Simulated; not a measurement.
## Cost against accuracy in the optics of MgI2

Settings are changed, step by step, from a base run on MgI2. The cell comes from an older database entry, whose edges can differ from later determinations, mostly by under a per cent.

Calculated with an electronic-structure code; DFT, PBE, plane-wave PAW, default files, scalar-relativistic, independent-particle optical response without local fields.

The database entry behind the starting cell has ideal inner coordinates that were not refined, so it need not match the best structure at ambient conditions.

In doubt: masses and optical values from hybrid runs of this build are listed as unsure, which bears on optical spectra.

### Step 1. Set-up

Symmetry: P-3m1, No. 164, trigonal system. The conventional cell has a = 4.140 Å, b = 4.140 Å, c = 6.880 Å, α = 90.00°, β = 90.00°, γ = 120.00°. Nearest to I lie 3 Mg at 2.94 Å. Nearest to Mg lie 6 I at 2.94 Å. Farther neighbours and most contacts between anions are not listed.

Coordinates:

```cif
data_structure
_symmetry_space_group_name_H-M 'P-3m1'
_symmetry_Int_Tables_number 164
_cell_length_a 4.1400
_cell_length_b 4.1400
_cell_length_c 6.8800
_cell_angle_alpha 90.000
_cell_angle_beta 90.000
_cell_angle_gamma 120.000
_cell_volume 102.12
loop_
_atom_site_label
_atom_site_type_symbol
_atom_site_symmetry_multiplicity
_atom_site_Wyckoff_symbol
_atom_site_fract_x
_atom_site_fract_y
_atom_site_fract_z
_atom_site_occupancy
I1 I 2 d 0.66667 0.33333 0.75000 1
Mg1 Mg 1 a 0.00000 0.00000 0.00000 1
```

### Step 2. Spectrum

With the density converged, the vertical transitions are summed over the zone.

input.yaml

```yaml
crystal:
  lattice:
    - [4.14, 0.0, 0.0]
    - [-2.07, 3.5853451717, 0.0]
    - [0.0, 0.0, 6.88]
  atoms:
    - { symbol: I, position: [0.6666666667, 0.3333333333, 0.75] }
    - { symbol: I, position: [0.3333333333, 0.6666666667, 0.25] }
    - { symbol: Mg, position: [0.0, 0.0, 0.0] }
kpoints:
  mp_grid: { grid: [6, 6, 4] }
scf:
  occupations: { method: fixed }
hamiltonian:
  xc: pbe
  pseudopotentials: { kind: paw }
output:
  optics:
    e_range: [0, 20]
    de: 0.05
    sigma: 0.15
    nscf_kmesh: { grid: [9, 9, 4] }
    bands: { spectra_wanted_up_to: 20 }
```

Started as:

```console
$ dft run input.yaml --threads 4 --pin off --max-ram 8192MiB --backend cpu --events-out ev --progress --plain --runs-dir out
```

Numbers of over 12 decimals in the logs are rounded to 6 here.

Output:

```text
[...]
Crystal: 3 atoms, lattice volume = 102.122 Å³
Basis set: ecut = 420 eV, 1979 PW (Γ)
Bands: 27, of which v1, the nominal top of the filled ones, is band 22 counted from 1 (21 counted from 0)
[...]
Space group: P-3m1 (ITA 164), of the structure as read, at distance tolerance 4.7e-5 Å
k-points: 24 of 144
[...]
preconditioner: auto → Resta (q_TF=auto, 2.371 Å⁻¹)  ε∞=3.1  [insulator: Δε(μ)=3.481 eV  Ē_g=10.125 eV  n_scr=22 (ndim 8)  ℏωp=14.7 eV  f_vac=0.077  ε∞_Penn≈3.1]
[...]
SCF 1 converged in 10 iterations: F = -16952.764584 eV  dr2 = 8.61e-13
[...]
SCF converged after 10 iterations
Free energy (F): -16952.764584 eV
[...]
Fermi energy:    4.966308 eV
[...]
(head of the table of spectra)
# eps_inf(xx yy zz) = 5.032992 5.032992 4.931902
# eps_inf_bands = all
# eps_inf_summed_bands(xx yy zz) = 4.997939 4.997939 4.897061
# eps_inf_completed(xx yy zz) = 5.032992 5.032992 4.931902
# k_sum = mesh_cells
# eps2_relative_error = 0.0013
# eps_inf_relative_error = 0.0038
# f_sum_n_eff(xx yy zz) = 28.813373 28.813373 28.831339 of n_electrons = 44.000000
# f_sum_n_eff_momentum_only(xx yy zz) = 15.617168 15.617168 15.604046
# n_bands = 69
# n_bands_set_by = photon_energy
# valid_up_to_ev = 28.634603
# evaluated_top_ev = 106.500000
# all_electron_strengths = true
# band_completion = completed
# lanczos_steps = 6
# wanted_up_to_ev = 20.000000
# change_inside_cells = 0.0007 (estimated)
```

Run time: 39 s. Hardware: 4 threads of Arm Neoverse V1, shared host; peak memory 1.3 GiB; 2.5 min of CPU time.

This step gave:

- electronic dielectric constant ε∞, mean over x, y and z (by symmetry where fewer were run): 4.999
- absorption onset, first axis (α over 10⁴ cm⁻¹, or the direct gap if that lies higher): 3.642 eV
- main peak of Im epsilon, first axis: 7.083 eV
- centre of weight of the strongest loss peak in the window: 16.67 eV
- photocurrent from vertical transitions in a film 500 nm thick on a perfect mirror (two passes), AM1.5G, no front reflection, all carriers collected: 0.2164 mA/cm²
- least direct gap on the mesh: 3.642 eV
- bands summed: 69
- spectra valid up to: 28.63 eV
- program's estimate of the k-sum error in Im epsilon: 0.13 %
- electrons in the f-sum: 28.81

Table of Im ε by photon energy; read off at these points:

```
photon energy (eV)  E ∥ x or y   E ∥ z
              3.00           0       0
              3.50      0.0227  0.0109
              4.00       0.929   0.667
              4.50        2.83    3.94
              5.00        8.34    4.69
              5.15        8.63    4.15
              5.50        8.16    3.88
              5.65        8.92    6.37
              6.00        8.26    12.3
              6.15        8.83    12.9
              6.50        8.67    11.4
              7.00        9.68    8.56
              7.10        9.77    8.58
              7.50        7.80    9.12
              8.00        6.80    7.62
              8.50        3.81    3.61
              9.00        2.63    2.25
              9.50        2.51    2.22
             10.00        2.26    2.07
             10.50        1.82    1.49
             11.00        1.47    1.36
             11.50        1.24    1.40
             12.00        1.01   0.985
             12.50       0.821   0.872
             13.00       0.747   0.866
             13.50       0.632   0.751
             14.00       0.545   0.674
             14.50       0.537   0.540
             15.00       0.593   0.502
             15.50       0.511   0.465
             16.00       0.419   0.418
             16.50       0.370   0.380
             17.00       0.328   0.356
             17.50       0.387   0.328
             18.00       0.326   0.307
             18.50       0.286   0.291
             19.00       0.237   0.266
             19.50       0.200   0.217
             20.00       0.193   0.205
```

The Im ε (E ∥ x or y) has its highest peak at 7.1 eV. 

### Step 3. Base functional on a coarse mesh, 6×6×4

A hybrid is affordable only on a coarse mesh and without interpolation, so the base functional is run as a yardstick in that way too.

input.yaml, the sections that differ from step 2:

```yaml
kpoints:
  mp_grid: { grid: [5, 5, 3] }
scf:
  occupations: { method: fixed }
  n_extra_bands: 14
output:
  optics:
    e_range: [0, 12]
    de: 0.05
    sigma: 0.2
    nscf_kmesh: { grid: [6, 6, 4] }
    kdotp_interpolation: "off"
    bands: scf
# crystal, hamiltonian: as in step 2
```

Output:

```text
[...]
Crystal: 3 atoms, lattice volume = 102.122 Å³
Basis set: ecut = 420 eV, 1979 PW (Γ)
Bands: 36, of which v1, the nominal top of the filled ones, is band 22 counted from 1 (21 counted from 0)
[...]
k-points: 12 of 75
[...]
SCF 1 converged in 10 iterations: F = -16952.760060 eV  dr2 = 4.79e-13
[...]
SCF converged after 10 iterations
Free energy (F): -16952.760060 eV
[...]
Fermi energy:    4.967819 eV
[...]
(head of the table of spectra)
# eps_inf(xx yy zz) = 4.959066 4.959066 4.801204
# eps_inf_bands = summed_by_request
# eps_inf_summed_bands(xx yy zz) = 4.959066 4.959066 4.801204
# k_sum = mesh_points (output.optics.kdotp_interpolation: off)
# eps_inf_relative_error = 0.0235
# f_sum_n_eff(xx yy zz) = 15.971565 15.971565 15.995041 of n_electrons = 44.000000
# f_sum_n_eff_momentum_only(xx yy zz) = 13.139922 13.139922 13.114946
# n_bands = 36
# valid_up_to_ev = 10.831413
# loss_band_truncation_warned_of = loss_summed_bands_xx loss_summed_bands_yy
# evaluated_top_ev = 91.700000
# all_electron_strengths = true
```

It took 2.3 s on 4 threads; peak memory 0.42 GiB; 7.3 s of CPU time.

Numbers from this step:

| Property | Result |
| --- | --- |
| electronic dielectric constant ε∞, mean over x, y and z (by symmetry where fewer were run) | 4.906 |
| least direct gap on the mesh | 3.641 eV |
| bands summed | 36 |
| spectra valid up to | 10.83 eV |
| electrons in the f-sum | 15.97 |

The sum runs over mesh points 0.29 Å⁻¹ apart with no interpolation, so peaks are partly noise of the mesh and static values carry its error.

The runs together, line E ∥ x or y. Table of Im ε, E ∥ x or y by photon energy; read off at these points:

```
photon energy (eV)  base run  base functional on a coarse mesh, 6×6×4
              3.00         0                                   3.0e-5
              3.50    0.0227                                    0.522
              4.00     0.929                                    0.754
              4.50      2.83                                     3.74
              5.00      8.34                                     7.66
              5.15      8.63                                     10.1
              5.20      8.56                                     10.3
              5.50      8.16                                     6.62
              5.65      8.92                                     8.12
              6.00      8.26                                     9.53
              6.50      8.67                                     6.68
              7.00      9.68                                     8.50
              7.10      9.77                                     8.81
              7.50      7.80                                     8.40
              7.75      8.05                                     10.2
              8.00      6.80                                     8.37
              8.50      3.81                                     3.64
              9.00      2.63                                     2.62
              9.50      2.51                                     2.25
             10.00      2.26                                     2.19
             10.50      1.82                                     1.46
             11.00      1.47                                        -
             11.50      1.24                                        -
             12.00      1.01                                        -
             12.50     0.821                                        -
             13.00     0.747                                        -
             13.50     0.632                                        -
             14.00     0.545                                        -
             14.50     0.537                                        -
             15.00     0.593                                        -
             15.50     0.511                                        -
             16.00     0.419                                        -
             16.50     0.370                                        -
             17.00     0.328                                        -
             17.50     0.387                                        -
             18.00     0.326                                        -
             18.50     0.286                                        -
             19.00     0.237                                        -
             19.50     0.200                                        -
             20.00     0.193                                        -
```

ε∞ goes from 5.00 to 4.91 and the least direct gap stays at 3.64 eV, in 5.8 % of the base run's time. The lines are 0.2 eV wide here and 0.15 eV there, which moves peaks by itself. This run lacks the estimate for the higher bands; the summed bands alone gave 4.96 in the other.

### Step 4. Hybrid HSE06

A hybrid functional mixes in exact exchange, which opens the gap towards quasiparticle values at a higher cost.

This step: DFT, HSE06, plane-wave PAW, default files, scalar-relativistic, independent-particle optical response without local fields.

Edit input.yaml of step 3 so:

```diff
@@ -15,3 +15,3 @@
 hamiltonian:
-  xc: pbe
+  xc: hse06
   pseudopotentials: { kind: paw }
@@ -23,3 +23,2 @@
     nscf_kmesh: { grid: [6, 6, 4] }
-    kdotp_interpolation: "off"
     bands: scf
```

Output:

```text
[...]
Crystal: 3 atoms, lattice volume = 102.122 Å³
Basis set: ecut = 420 eV, 1979 PW (Γ)
Bands: 36, of which v1, the nominal top of the filled ones, is band 22 counted from 1 (21 counted from 0)
[...]
k-points: 12 of 75
[...]
SCF 4 converged in 3 iterations: F = -16962.666553 eV  dr2 = 2.81e-12
[...]
Free energy (F): -16962.666553 eV
[...]
Fermi energy:    4.312190 eV
[...]
(head of the table of spectra)
# eps_inf(xx yy zz) = 4.176555 4.176555 4.083599
# eps_inf_bands = summed_by_request
# eps_inf_summed_bands(xx yy zz) = 4.176555 4.176555 4.083599
# k_sum = mesh_points (a hybrid's exchange is known at the k-points alone)
# f_sum_n_eff(xx yy zz) = 17.617136 17.617136 17.670086 of n_electrons = 44.000000
# f_sum_n_eff_momentum_only(xx yy zz) = 11.638071 11.638071 11.633290
# n_bands = 36
# valid_up_to_ev = 9.048373
# loss_band_truncation_warned_of = loss_summed_bands_xx loss_summed_bands_yy loss_summed_bands_zz
# evaluated_top_ev = 98.150000
# all_electron_strengths = true
```

The job ended after 16 min (4 threads; peak memory 1.9 GiB).

This step gave:

* electronic dielectric constant ε∞, mean over x, y and z (by symmetry where fewer were run): 4.146
* least direct gap on the mesh: 4.662 eV
* spectra valid up to: 9.048 eV
* electrons in the f-sum: 17.62

The sum runs over mesh points 0.29 Å⁻¹ apart with no interpolation, so peaks are partly noise of the mesh and static values carry its error.

The runs together, line E ∥ x or y. Table of Im ε, E ∥ x or y by photon energy; read off at these points:

```
photon energy (eV)  yardstick  hybrid HSE06
              3.00     3.0e-5             0
              3.50      0.522             0
              4.00      0.754        1.1e-5
              4.50       3.74         0.340
              5.00       7.66         0.545
              5.20       10.3          1.22
              5.50       6.62          2.53
              6.00       9.53          6.28
              6.25       7.84          9.30
              6.50       6.68          6.61
              7.00       8.50          7.78
              7.50       8.40          5.71
              7.75       10.2          7.33
              8.00       8.37          7.61
              8.50       3.64          7.45
              8.90       3.22          9.61
              9.00       2.62          9.20
              9.50       2.25             -
             10.00       2.19             -
             10.50       1.46             -
```

Against “base functional on a coarse mesh, 6×6×4”: ε∞ goes from 4.91 to 4.15 and the least direct gap goes from 3.64 to 4.66 eV, at 424 times that run's time.

### Step 5. Functional LDA

Another local or semilocal functional on the same cell shows how much of the result is the choice of functional.

This step: DFT, LDA, plane-wave PAW, default files, scalar-relativistic, independent-particle optical response without local fields.

input.yaml

```yaml
crystal:
  lattice:
    - [4.14, 0.0, 0.0]
    - [-2.07, 3.5853451717, 0.0]
    - [0.0, 0.0, 6.88]
  atoms:
    - { symbol: I, position: [0.6666666667, 0.3333333333, 0.75] }
    - { symbol: I, position: [0.3333333333, 0.6666666667, 0.25] }
    - { symbol: Mg, position: [0.0, 0.0, 0.0] }
kpoints:
  mp_grid: { grid: [6, 6, 4] }
scf:
  occupations: { method: fixed }
hamiltonian:
  xc: lda
  pseudopotentials: { kind: paw }
output:
  optics:
    e_range: [0, 20]
    de: 0.05
    sigma: 0.15
    nscf_kmesh: { grid: [9, 9, 4] }
    bands: { spectra_wanted_up_to: 20 }
```

Output:

```text
[...]
Crystal: 3 atoms, lattice volume = 102.122 Å³
Basis set: ecut = 420 eV, 1979 PW (Γ)
Bands: 27, of which v1, the nominal top of the filled ones, is band 22 counted from 1 (21 counted from 0)
[...]
k-points: 24 of 144
[...]
SCF 1 converged in 10 iterations: F = -16616.490792 eV  dr2 = 8.76e-13
[...]
SCF converged after 10 iterations
Free energy (F): -16616.490792 eV
[...]
Fermi energy:    4.708139 eV
[...]
(head of the table of spectra)
# eps_inf(xx yy zz) = 5.232458 5.232458 5.124030
# eps_inf_bands = all
# eps_inf_summed_bands(xx yy zz) = 5.197130 5.197130 5.088922
# eps_inf_completed(xx yy zz) = 5.232458 5.232458 5.124030
# k_sum = mesh_cells
# eps2_relative_error = 0.0013
# eps_inf_relative_error = 0.0038
# f_sum_n_eff(xx yy zz) = 28.907381 28.907381 28.922386 of n_electrons = 44.000000
# f_sum_n_eff_momentum_only(xx yy zz) = 15.646160 15.646160 15.633302
# n_bands = 69
# n_bands_set_by = photon_energy
# valid_up_to_ev = 28.419639
# evaluated_top_ev = 105.650000
# all_electron_strengths = true
# band_completion = completed
# lanczos_steps = 6
# wanted_up_to_ev = 20.000000
# change_inside_cells = 0.0007 (estimated)
```

It took 39 s on 4 threads; peak memory 1.3 GiB; 2.5 min of CPU time.

This step gave:

| Item | Value |
| --- | --- |
| electronic dielectric constant ε∞, mean over x, y and z (by symmetry where fewer were run) | 5.196 |
| absorption onset, first axis (α over 10⁴ cm⁻¹, or the direct gap if that lies higher) | 3.366 eV |
| main peak of Im epsilon, first axis | 6.987 eV |
| centre of weight of the strongest loss peak in the window | 16.49 eV |
| photocurrent from vertical transitions in a film 500 nm thick on a perfect mirror (two passes), AM1.5G, no front reflection, all carriers collected | 0.6203 mA/cm² |
| least direct gap on the mesh | 3.366 eV |
| bands summed | 69 |
| spectra valid up to | 28.42 eV |
| electrons in the f-sum | 28.91 |

The runs together, line E ∥ x or y. The Im ε, E ∥ x or y by photon energy; read off at these points:

```
photon energy (eV)  base run  functional LDA
               3.0         0          5.0e-5
               4.0     0.929            1.54
               5.0      8.34            8.92
               5.2      8.56            8.10
               5.6      8.81            9.05
               6.0      8.26            8.90
               7.0      9.68            9.80
               8.0      6.80            5.76
               9.0      2.63            2.57
              10.0      2.26            2.07
              11.0      1.47            1.39
              12.0      1.01           0.960
              13.0     0.747           0.724
              14.0     0.545           0.512
              15.0     0.593           0.582
              16.0     0.419           0.411
              17.0     0.328           0.323
              18.0     0.326           0.331
              19.0     0.237           0.241
              20.0     0.193           0.196
```

ε∞ goes from 5.00 to 5.20, the least direct gap goes from 3.64 to 3.37 eV, the onset goes from 3.64 to 3.37 eV and the main peak goes from 7.08 to 6.99 eV, at about the same cost.

[end of part 1 of 2]

[Logs are printed without paths, hosts, clocks, repeated set-up lines and the standing remarks that a program may print on its own settings, such as how far it seeks lower states.]

[Hosts, paths, dates, database ids (printed as entryN), source tags and the programs' standing remarks are cut or masked in the printed files.]
